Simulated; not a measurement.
**GdP2Ru2: which magnetic order is lowest**

Aim: find out whether GdP2Ru2 carries moments, and which collinear order costs least.

Calculated with an electronic-structure code; LDA with U = 6 eV on Gd f; plane-wave spin-polarised DFT, collinear, default PAW files, self-consistent single point.

In doubt: couplings from runs with rigid moments are approximate, which bears on exchange couplings and what follows from them.

**1. Starting point**

It takes space group I4/mmm (No. 139, tetragonal). Conventional cell: a = 4.040 Å, b = 4.040 Å, c = 9.659 Å, α = 90.00°, β = 90.00°, γ = 90.00°. Nearest to Gd lie 10 P at 3.11 to 3.60 Å and 8 Ru at 3.15 Å. Nearest to P lie 4 Ru at 2.34 Å and 1 P at 2.46 Å and 5 Gd at 3.11 to 3.60 Å. Nearest to Ru lie 4 P at 2.34 Å and 4 Ru at 2.86 Å and 4 Gd at 3.15 Å. Farther neighbours are not listed.

Structure file:

```cif
data_structure
_symmetry_space_group_name_H-M 'P 1'
_symmetry_Int_Tables_number 1
_cell_length_a 5.6113
_cell_length_b 5.6113
_cell_length_c 5.6113
_cell_angle_alpha 137.796
_cell_angle_beta 137.796
_cell_angle_gamma 61.216
_cell_volume 78.84
loop_
_atom_site_label
_atom_site_type_symbol
_atom_site_fract_x
_atom_site_fract_y
_atom_site_fract_z
_atom_site_occupancy
Gd1 Gd 0.00000 0.00000 0.00000 1
P2 P 0.37243 0.37243 0.00000 1
P3 P 0.62757 0.62757 0.00000 1
Ru4 Ru 0.25000 0.75000 0.50000 1
Ru5 Ru 0.75000 0.25000 0.50000 1
```

**2. Run 1 (ferro +)**

The density is converged from the given moments; the state reached depends on that start.

All moments start parallel, the simplest order.

input.yaml reads:

```yaml
crystal:
  lattice:
    - [-2.0202268872, 2.0202268872, 4.8294742622]
    - [2.0202268872, -2.0202268872, 4.8294742622]
    - [2.0202268872, 2.0202268872, -4.8294742622]
  atoms:
    - { symbol: Gd, position: [0.0, 0.0, 0.0], spin: 7.0 }
    - { symbol: P, position: [0.37242609, 0.37242609, 0.0] }
    - { symbol: P, position: [0.62757391, 0.62757391, 0.0] }
    - { symbol: Ru, position: [0.25, 0.75, 0.5] }
    - { symbol: Ru, position: [0.75, 0.25, 0.5] }
magnetization:
  spin_polarized: true
kpoints:
  mp_grid: { grid: [14, 14, 14] }
hamiltonian:
  xc: lda
  hubbard:
    sites: [{ species: Gd, l: f, u_eff: 6.0 }]
    projectors: ortho-atomic
scf:
  occupations: { method: fermi_dirac, width: 0.1 }
  lower_state_search: "off"
checkpoint:
  write: ground.run
  compress: false
  write_wavefunctions: false
  write_every: 100000
```

On the command line:

```sh
dft run input.yaml --threads 4 --pin off --max-ram 8192MiB --backend cpu --events-out ev --progress --plain --runs-dir out
```

Numbers of over 12 decimals in the logs are rounded to 6 here.

The program printed:

```text
Engine: dft, x86_64-unknown-linux-gnu
Pseudopotentials: kind: paw
Pseudopotential: Gd, paw, valence charge 18, recommended cutoff 420 eV (normal), Gd.paw
Pseudopotential: P, paw, valence charge 5, recommended cutoff 420 eV (normal), P.paw
Pseudopotential: Ru, paw, valence charge 16, recommended cutoff 420 eV (normal), Ru.paw
Functional definition: SPW92
  exchange = slater_x
  correlation = pw_c
Crystal: 5 atoms, lattice volume = 78.842 Å³
Basis set: ecut = 420 eV, 1573 PW (Γ)
Bands: 41, of which v1, the nominal top of the filled ones, is band 30 counted from 1 (29 counted from 0)
Symmetry: 16 space group operations
Space group: I4/mmm (ITA 139), of the structure as read, at distance tolerance 4.3e-5 Å
Magnetic group: BNS 139.531 (UNI 1191), of the structure as read, at distance tolerance 4.3e-5 Å
k-points: 244 of 2744
Non-local potential: Gd, projectors of the file, l = 0: 3, l = 1: 2, l = 2: 2, l = 3: 3
Non-local potential: P, projectors of the file, l = 0: 2, l = 1: 2, l = 2: 2
Non-local potential: Ru, projectors of the file, l = 0: 3, l = 1: 2, l = 2: 2, l = 3: 1
PAW form: soft (Blöchl's): semilocal exchange-correlation on the pseudo side does not see the compensation charge
PAW frozen core: Gd, regenerated for the run's functional, and the local potential with it (the file was generated under x = pbe(κ = 0.804, μ = 0.219515), c = pbe(β = 0.066725))
PAW frozen core: P, regenerated for the run's functional, and the local potential with it (the file was generated under x = pbe(κ = 0.804, μ = 0.219515), c = pbe(β = 0.066725))
PAW frozen core: Ru, regenerated for the run's functional, and the local potential with it (the file was generated under x = pbe(κ = 0.804, μ = 0.219515), c = pbe(β = 0.066725))
PAW one-centre angular grid: Gd, 590 points (default); XC on 64 Gauss nodes
PAW one-centre angular grid: P, 110 points (default); XC on 64 Gauss nodes
PAW one-centre angular grid: Ru, 590 points (default); XC on 64 Gauss nodes
Initial density: superposition of atomic densities (chi_scale 0.1, normalization cell, long waves kept (reshape's long-wave potential 0.00 eV rms))
Starting moments: Σ|m| = 7 μB on 1 of 5 sites
Initial wavefunctions: pseudopotential atomic-orbital guess
Functional: x = slater, c = lda
SCF iter   1: F=—  HF=-22103.235671 eV  |F-HF|=—  |Δ(HF+E_count)|=         —  Δρ=1.82e-1 (↑1.82e-1 ↓1.54e-1)  dr2=4.72e1  dr2_m=1.49e1  M=6.894 μB ∫|m|=7.082 μB  β_m=1.00  ethr=3.10e-3  ⟨swp⟩=6.1  Hψ=75699  notcnv=0
preconditioner: auto → Kerker (q_TF=auto, 2.607 Å⁻¹)  [metal: Δε(μ)=0.001 eV  Ē_g=9.873 eV  σ=0.100 eV  W_gap=0.00  n_scr=32 (ndim 8)  ℏωp=27.1 eV  f_vac=0.000  D(μ)=6.71/eV (n_scr^D=78)]
spin=Collinear: Kerker preconditioning applied to the charge; magnetization (m = ρ↑ − ρ↓) channel mixes plain (no charge-response kernel on spin).
SCF iter   2: F=—  HF=-22097.491156 eV  |F-HF|=—  |Δ(HF+E_count)|=    5.74e0  Δρ=7.24e-2 (↑3.78e-2 ↓7.24e-2)  dr2=3.13e0  dr2_m=1.61e0  M=7.139 μB ∫|m|=7.314 μB  β_m=1.00  ethr=3.10e-3  ⟨swp⟩=3.9  Hψ=47303  notcnv=0  defer=29
SCF iter   3: F=—  HF=-22097.273793 eV  |F-HF|=—  |Δ(HF+E_count)|=   2.17e-1  Δρ=1.91e-2 (↑1.37e-2 ↓1.91e-2)  dr2=5.09e-1  dr2_m=2.03e-2  M=7.129 μB ∫|m|=7.283 μB  β_m=1.00  ethr=3.10e-3  ⟨swp⟩=2.7  Hψ=38383  notcnv=0  defer=521
SCF iter   4: F=—  HF=-22098.890430 eV  |F-HF|=—  |Δ(HF+E_count)|=    1.62e0  Δρ=8.05e-3 (↑7.60e-3 ↓8.05e-3)  dr2=1.18e-1  dr2_m=2.41e-4  M=7.121 μB ∫|m|=7.252 μB  β_m=0.30  ethr=8.48e-4  ⟨swp⟩=2.2  Hψ=36479  notcnv=0  defer=532
Mixer restart at iter 4: flushing history
spin-set hold released at iteration 4 (site moments contracting): the magnetisation degrees of freedom join the quasi-Newton model from the next iteration; the mixer history was flushed
SCF iter   5: F=—  HF=-22099.789629 eV  |F-HF|=—  |Δ(HF+E_count)|=   8.99e-1  Δρ=5.91e-3 (↑5.91e-3 ↓5.79e-3)  dr2=6.66e-2  dr2_m=3.43e-4  M=7.119 μB ∫|m|=7.245 μB  β_m=0.64  ethr=1.96e-4  ⟨swp⟩=2.1  Hψ=29571  notcnv=0  defer=525
SCF iter   6: F=—  HF=-22100.652385 eV  |F-HF|=—  |Δ(HF+E_count)|=   8.63e-1  Δρ=1.49e-3 (↑1.49e-3 ↓1.07e-3)  dr2=3.39e-3  dr2_m=5.22e-4  M=7.117 μB ∫|m|=7.230 μB  β_m=0.81  ethr=1.11e-4  ⟨swp⟩=2.6  Hψ=37925  notcnv=0  defer=513
SCF iter   7: F=—  HF=-22100.651243 eV  |F-HF|=—  |Δ(HF+E_count)|=   1.14e-3  Δρ=6.15e-4 (↑6.15e-4 ↓4.31e-4)  dr2=8.22e-4  dr2_m=4.58e-5  M=7.118 μB ∫|m|=7.231 μB  β_m=0.87  ethr=5.65e-6  ⟨swp⟩=2.0  Hψ=31235  notcnv=0  defer=444
SCF iter   8: F=—  HF=-22100.651064 eV  |F-HF|=—  |Δ(HF+E_count)|=   1.79e-4  Δρ=2.45e-4 (↑2.45e-4 ↓2.01e-4)  dr2=1.22e-4  dr2_m=2.28e-6  M=7.119 μB ∫|m|=7.232 μB  β_m=0.79  ethr=1.37e-6  ⟨swp⟩=2.0  Hψ=34470  notcnv=0  defer=444
SCF iter   9: F=—  HF=-22100.650997 eV  |F-HF|=—  |Δ(HF+E_count)|=   6.69e-5  Δρ=6.86e-5 (↑6.02e-5 ↓6.86e-5)  dr2=1.41e-5  dr2_m=6.30e-8  M=7.119 μB ∫|m|=7.232 μB  β_m=0.90  ethr=2.04e-7  ⟨swp⟩=2.0  Hψ=31353  notcnv=0  defer=437
SCF iter  10: F=—  HF=-22100.650999 eV  |F-HF|=—  |Δ(HF+E_count)|=   1.26e-6  Δρ=6.04e-5 (↑6.04e-5 ↓5.53e-5)  dr2=1.50e-5  dr2_m=3.66e-8  M=7.119 μB ∫|m|=7.232 μB  β_m=0.72  ethr=2.35e-8  ⟨swp⟩=2.0  Hψ=32318  notcnv=0  defer=436
SCF iter  11: F=—  HF=-22100.650996 eV  |F-HF|=—  |Δ(HF+E_count)|=   2.93e-6  Δρ=1.04e-5 (↑8.57e-6 ↓1.04e-5)  dr2=4.54e-7  dr2_m=3.00e-9  M=7.119 μB ∫|m|=7.232 μB  β_m=0.86  ethr=2.35e-8  ⟨swp⟩=2.0  Hψ=26633  notcnv=0  defer=436
iter 12 met the thresholds in force, and the SCF goes on: an eigenvalue changes by 0.65 meV, over its tolerance of 0.50 meV (output.eigenvalues, Limitations)
SCF iter  12: F=-22100.650996 eV  HF=-22100.650996 eV  |F-HF|=4.80e-8  |Δ(HF+E_count)|=   5.80e-8  Δρ=3.20e-6 (↑3.18e-6 ↓3.20e-6)  dr2=6.17e-8  dr2_m=2.39e-10  M=7.119 μB ∫|m|=7.232 μB  β_m=0.93  ethr=1.67e-10  ⟨swp⟩=2.8  Hψ=40851  notcnv=0
SCF iter  13: F=-22100.650996 eV  HF=-22100.650996 eV  |F-HF|=2.55e-9  |Δ(HF+E_count)|=   1.05e-8  Δρ=9.65e-7 (↑9.65e-7 ↓9.31e-7)  dr2=3.55e-9  dr2_m=8.75e-12  M=7.119 μB ∫|m|=7.232 μB  ethr=1.03e-10  ⟨swp⟩=1.0  Hψ=51955  notcnv=0
SCF 1 converged in 13 iterations: F = -22100.650996 eV  dr2 = 3.55e-9
  greatest PAW one-centre occupation: 0.999 electrons in one spin orbital (limit 2), on the Ru atom at site 4 (counted from 0), in its partial waves of l = 0
SCF converged after 13 iterations
an eigenvalue changed by more than its tolerance at an iteration that met the thresholds in force, so the SCF went on 1 time: the last check found none over its tolerance
Magnetization: 7.1194 μB (33.5597 up, 26.4403 down)
Absolute magnetization: 7.2318 μB (∫|ρ↑−ρ↓|, with the PAW one-centre terms)
Spin contamination: 0.0679 ħ² per cell (⟨S²⟩ above its minimum at these occupations)
Per-site moments (μB) at R_I (Å): [(7.065775, 1.283467), (-0.011230, 0.965606), (-0.011230, 0.965606), (-0.011194, 0.965606), (-0.011194, 0.965606)]
Free energy (F): -22100.650996 eV
Harris-Foulkes:  -22100.650996 eV  (|F-HF|=2.55e-9)
Internal energy: -22100.586469 eV  (E = F + TS)
E sigma→0 (E₀):  -22100.618732 eV
Entropy (-TS):   -0.064527 eV (-12.905 meV/atom)
Fermi energy:    17.553431 eV
--- Per-component energies (eV) ---
  E_band       = -164.399916
  E_kinetic    = 1592.219404
  E_local      = -5443.604115  (includes V_loc(G=0)·N_el)
  E_nonlocal   = 1058.695787
  E_hartree    = 2043.147078
  E_xc         = -740.615567
  E_vxc        = -862.376915  (∫ρ·V_xc dr)
  E_hubbard    = 0.138247  (on-site DFT+U / exact-exchange correction)
  E_vhub       = -20.821494  (the Hubbard potential's part of the band-sum identity)
  E_paw        = -14008.235782  (= ΣΔE_a)
  E_vpaw       = -574.803551  (= ΣTr[D̂ρ^β])
  E_aug_tail   = -0.000462  (compensation charges beyond the density's cutoff)
  E_ewald      = -6604.988165
  E_core_change = 2.657106  (= ΣΔE_core)
  E_smearing   = -0.064527  (= −TS)
  E_closure    = 0.000000  (closes the sum)
  Σ components = -22100.650996   (vs F -22100.650996, Δ=0.00e0)
Occupation matrices written to <dir>
```

It took 39 s on 4 threads of Intel Xeon 6975P-C (Granite Rapids), shared host; peak memory 1.5 GiB.

Reading the cycles: dr2 is the Hartree energy of the density residual (eV), the measure of convergence; HF is the Harris–Foulkes estimate of the energy, which meets the free energy F at convergence.

Site moment by atom:

| atom | site moment (μB) |
| --- | --- |
| Gd1 | 7.07 |
| P2 | -0.01 |
| P3 | -0.01 |
| Ru4 | -0.01 |
| Ru5 | -0.01 |

The run ends ferromagnetic, with moments up to 7.07 μB.

**3. Run 2 (antiferro q=(0,0,1/2) +−)**

Wavevectors q are in fractions of the reciprocal vectors of the first cell as typed.

Now an order with opposed moments, at the same cutoff and smearing.

This order needs a doubled cell of 10 atoms.

input.yaml, the sections that differ from step 2:

```yaml
crystal:
  lattice:
    - [-2.0202268872, 2.0202268872, 4.8294742622]
    - [2.0202268872, -2.0202268872, 4.8294742622]
    - [4.0404537744, 4.0404537744, -9.6589485244]
  atoms:
    - { symbol: Gd, position: [0.0, 0.0, 0.0], spin: 7.0 }
    - { symbol: Gd, position: [0.0, 0.0, 0.5], spin: -7.0 }
    - { symbol: P, position: [0.37242609, 0.37242609, 0.0] }
    - { symbol: P, position: [0.37242609, 0.37242609, 0.5] }
    - { symbol: P, position: [0.62757391, 0.62757391, 0.0] }
    - { symbol: P, position: [0.62757391, 0.62757391, 0.5] }
    - { symbol: Ru, position: [0.25, 0.75, 0.25] }
    - { symbol: Ru, position: [0.25, 0.75, 0.75] }
    - { symbol: Ru, position: [0.75, 0.25, 0.25] }
    - { symbol: Ru, position: [0.75, 0.25, 0.75] }
kpoints:
  mp_grid: { grid: [14, 14, 7] }
# magnetization, hamiltonian, scf, checkpoint: as in step 2
```

The program printed:

```text
[...]
Crystal: 10 atoms, lattice volume = 157.685 Å³
Basis set: ecut = 420 eV, 3123 PW (Γ)
Bands: 81, of which v1, the nominal top of the filled ones, is band 60 counted from 1 (59 counted from 0)
Symmetry: 8 space group operations
[...]
k-points: 228 of 1372
[...]
Starting moments: Σ|m| = 14 μB on 2 of 10 sites
Starting magnetic order: antiferromagnet; a translation exchanges its spin sublattices: spin-degenerate at every k-point
[...]
SCF iter   1: F=—  HF=-44206.648909 eV  |F-HF|=—  |Δ(HF+E_count)|=         —  Δρ=1.68e-1 (↑1.68e-1 ↓1.68e-1)  dr2=9.58e1  dr2_m=2.92e1  M=0.000 μB ∫|m|=14.254 μB  β_m=1.00  ethr=3.10e-3  ⟨swp⟩=6.1  Hψ=68749  notcnv=0  defer=11
[...]
SCF iter  13: F=-44201.310542 eV  HF=-44201.310542 eV  |F-HF|=3.52e-9  |Δ(HF+E_count)|=   2.49e-8  Δρ=7.73e-7 (↑7.73e-7 ↓7.73e-7)  dr2=5.45e-9  dr2_m=1.94e-11  M=0.000 μB ∫|m|=14.518 μB  ethr=8.33e-11  ⟨swp⟩=2.2  Hψ=33106  notcnv=0
SCF 1 converged in 13 iterations: F = -44201.310542 eV  dr2 = 5.45e-9
[...]
SCF converged after 13 iterations
Magnetization: 0.0000 μB (60.0000 up, 60.0000 down)
Absolute magnetization: 14.5239 μB (∫|ρ↑−ρ↓|, with the PAW one-centre terms)
[...]
Per-site moments (μB) at R_I (Å): [(7.076310, 1.283467), (-7.076310, 1.283467), (-0.0011841, 0.965606), (0.0011841, 0.965606), (-0.0011841, 0.965606), (0.0011841, 0.965606), (-1.5067354261493496e-16, 0.965606), (-2.0629613823576083e-16, 0.965606), (2.5850439698576382e-17, 0.965606), (-2.7317242682869714e-16, 0.965606)]
Free energy (F): -44201.310542 eV
[...]
Internal energy: -44201.183852 eV  (E = F + TS)
E sigma→0 (E₀):  -44201.247197 eV
Entropy (-TS):   -0.126689 eV (-12.669 meV/atom)
Fermi energy:    17.552448 eV
[...]
Occupation matrices written to <dir>
```

Elapsed: 68 s, on 4 threads; peak memory 4.1 GiB; 4.1 min of CPU time.

Site moment by atom:

| atom | site moment (μB) |
| --- | --- |
| Gd1 | 7.08 |
| Gd2 | -7.08 |
| P3 | 0.00 |
| P4 | 0.00 |
| P5 | 0.00 |
| P6 | 0.00 |
| Ru7 | 0.00 |
| Ru8 | 0.00 |
| Ru9 | 0.00 |
| Ru10 | 0.00 |

The run ends antiferromagnetic, with moments up to 7.08 μB, 0.855 meV an atom below the first run in free energy.

**4. Start 3: antiferro q=(1/2,1/2,1/2) +−**

A self-consistent run from these starting moments shows which magnetic state they lead to.

The cell is doubled to 10 atoms to hold this order.

This run holds the same structure in another cell (a 5.611 → 11.223 Å, b 5.611 → 9.659 Å, c 11.223 → 4.040 Å, α 137.8 → 90.0°, β 137.8 → 68.9°, γ 61.2 → 30.6°).

input.yaml, the sections that differ from step 3:

```yaml
crystal:
  lattice:
    - [-4.0404537744, 4.0404537744, 9.6589485244]
    - [0.0, 0.0, 9.6589485244]
    - [0.0, 4.0404537744, 0.0]
  atoms:
    - { symbol: Gd, position: [0.0, 0.0, 0.0], spin: 7.0 }
    - { symbol: Gd, position: [0.5, 0.0, 0.0], spin: -7.0 }
    - { symbol: P, position: [0.0, 0.37242609, 0.0] }
    - { symbol: P, position: [0.5, 0.37242609, 0.0] }
    - { symbol: P, position: [0.0, 0.62757391, 0.0] }
    - { symbol: P, position: [0.5, 0.62757391, 0.0] }
    - { symbol: Ru, position: [0.5, 0.75, 0.5] }
    - { symbol: Ru, position: [0.0, 0.75, 0.5] }
    - { symbol: Ru, position: [0.0, 0.25, 0.5] }
    - { symbol: Ru, position: [0.5, 0.25, 0.5] }
kpoints:
  mp_grid: { grid: [7, 14, 14] }
# magnetization, hamiltonian, scf, checkpoint: as in step 3
```

The program printed:

```text
[...]
Free energy (F): -44201.311177 eV
[...]
Internal energy: -44201.185374 eV  (E = F + TS)
E sigma→0 (E₀):  -44201.248275 eV
Entropy (-TS):   -0.125802 eV (-12.580 meV/atom)
Fermi energy:    17.550054 eV
[...]
Occupation matrices written to <dir>
[key lines of the parts left out:]
SCF converged after 13 iterations
Magnetization: 0.0000 μB (60.0000 up, 60.0000 down)
```

The job ended after 40 s (4 threads; peak memory 2.8 GiB; 2.5 min of CPU time).

Site moment by atom:

```
atom  site moment (μB)
 Gd1              7.07
 Gd2             -7.07
  P3              0.01
  P4             -0.01
  P5              0.01
  P6             -0.01
 Ru7              0.00
 Ru8              0.00
 Ru9              0.00
Ru10              0.00
```

The run ends antiferromagnetic, with moments up to 7.07 μB, 0.919 meV an atom below the first run in free energy.

**5. Start 4: antiferro q=(0,1/2,0) +−**

The cell is doubled to 10 atoms to hold this order.

This run holds the same structure in another cell (a 11.223 → 5.611 Å, b 9.659 → 11.223 Å, c 4.040 → 5.611 Å, α 90.0 → 137.8°, β 68.9 → 137.8°, γ 30.6 → 61.2°).

input.yaml, the sections that differ from step 4:

```yaml
crystal:
  lattice:
    - [-2.0202268872, 2.0202268872, 4.8294742622]
    - [4.0404537744, -4.0404537744, 9.6589485244]
    - [2.0202268872, 2.0202268872, -4.8294742622]
  atoms:
    - { symbol: Gd, position: [0.0, 0.0, 0.0], spin: 7.0 }
    - { symbol: Gd, position: [0.0, 0.5, 0.0], spin: -7.0 }
    - { symbol: P, position: [0.37242609, 0.186213045, 0.0] }
    - { symbol: P, position: [0.37242609, 0.686213045, 0.0] }
    - { symbol: P, position: [0.62757391, 0.313786955, 0.0] }
    - { symbol: P, position: [0.62757391, 0.813786955, 0.0] }
    - { symbol: Ru, position: [0.25, 0.375, 0.5] }
    - { symbol: Ru, position: [0.25, 0.875, 0.5] }
    - { symbol: Ru, position: [0.75, 0.125, 0.5] }
    - { symbol: Ru, position: [0.75, 0.625, 0.5] }
kpoints:
  mp_grid: { grid: [14, 7, 14] }
# magnetization, hamiltonian, scf, checkpoint: as in step 4
```

The program printed:

```text
[...]
Crystal: 10 atoms, lattice volume = 157.685 Å³
Basis set: ecut = 420 eV, 3105 PW (Γ)
Bands: 81, of which v1, the nominal top of the filled ones, is band 60 counted from 1 (59 counted from 0)
Symmetry: 4 space group operations
[...]
k-points: 372 of 1372
[...]
Starting moments: Σ|m| = 14 μB on 2 of 10 sites
[...]
Free energy (F): -44201.307734 eV
[...]
Internal energy: -44201.177655 eV  (E = F + TS)
E sigma→0 (E₀):  -44201.242694 eV
Entropy (-TS):   -0.130078 eV (-13.008 meV/atom)
Fermi energy:    17.549336 eV
[...]
Occupation matrices written to <dir>
[key lines of the parts left out:]
SCF converged after 13 iterations
Magnetization: 0.0000 μB (60.0000 up, 60.0000 down)
```

It took 2 min on 4 threads; peak memory 6.2 GiB.

The run ends antiferromagnetic, with moments up to 7.07 μB, 0.574 meV an atom below the first run in free energy.

**6. Ranking**

Lowest of the starts tried; no proof of the ground state. Ranking, by row:

| typed order | final state | order kept | energy over the lowest (meV an atom) | energy (meV a magnetic atom) | largest moment (μB) | net moment (μB a cell) | atoms |
| --- | --- | --- | --- | --- | --- | --- | --- |
| antiferro q=(1/2,1/2,1/2) +- | antiferromagnetic | yes | 0 | 0 | 7.073 | 0 | 10 |
| antiferro q=(0,0,1/2) +- | antiferromagnetic | yes | 0.063 | 0.317 | 7.076 | 0 | 10 |
| antiferro q=(0,1/2,0) +- | antiferromagnetic | yes | 0.344 | 1.721 | 7.071 | 0 | 10 |
| ferro + | ferromagnetic | yes | 0.919 | 4.593 | 7.066 | 7.119 | 5 |

**7. Against a Heisenberg model**

Couplings from a run on the lowest state (rigid moments), for some of the shells:

| pair | distance (Å) | mean J (meV) | range within the shell (meV) |
| --- | --- | --- | --- |
| Gd–Gd | 4.04 | -0.258 | 0 |
| Gd–Gd | 5.61 | -0.235 | 0 |
| Gd–Gd | 5.71 | 0.00657 | 0 |
| Gd–Gd | 8.01 | -0.0157 | 0 |
| Gd–Gd | 8.08 | 0.0307 | 0 |
| Gd–Gd | 9.03 | 0.0116 | 0 |
| Gd–Gd | 9.66 | -0.0364 | 0 |
| Gd–Gd | 9.84 | 0.00634 | 0 |

With E = −Σ J e·e over ordered pairs, summed pair by pair out to 11.38 Å, the orders cost (meV a magnetic atom):

```csv
typed order,self-consistent,from the couplings
"antiferro q=(1/2,1/2,1/2) +-",0.0,0.0
"antiferro q=(0,0,1/2) +-",0.3,-0.2
"antiferro q=(0,1/2,0) +-",1.7,0.9
ferro +,4.6,4.2
```

**8. What came out**

```yaml
lowest_state_found: antiferromagnetic (typed antiferro q=(1/2,1/2,1/2) +−)
largest_site_moment_in_that_state: 7.07 μB
net_moment_a_cell_in_that_state: 0 μB
next_state: antiferromagnetic, 0.317 meV a magnetic atom higher
```

In words: Of the runs that finished, the antiferromagnetic state from the start «antiferro q=(1/2,1/2,1/2) +−» lies lowest, with moments up to 7.07 μB, 0.32 meV a magnetic atom below the next, another antiferromagnetic state. The two lowest states lie so close that the mesh, the functional or spin–orbit coupling could swap them. The moments on Gd change by no more than 1 % between the orders, so they keep their size. The couplings rank the orders otherwise than the self-consistent runs; why was not tested. These are free energies at a smearing of 0.1 eV.

What this leaves open: Only free energies at a smearing of 0.1 eV are compared; with states at the Fermi level the differences shift at zero width. Only the starts of this study were tried, which is no proof of the ground state: further patterns and wavevectors are not in the ranking. The cell is a computed entry of a database, at its computed volume; whether it is the phase that this substance takes at low temperature was not checked, so the results belong to this structure alone. The program's own search for lower states was off in the run that this rests on. The 4f shell is half filled, so it carries no orbital moment to first order.

[Logs and program files are shortened in this print: banners, set-up blocks, solver, clock and traceback lines can be left out without a mark of their own.]

[Logs are printed without paths, hosts, clocks, repeated set-up lines and the standing remarks that a program may print on its own settings, such as how far it seeks lower states.]

[Hosts, paths, dates, database ids (printed as entryN), source tags and the programs' standing remarks are cut or masked in the printed files.]

[Where a cell is said to come from a database of computed structures, the database is the Materials Project.]
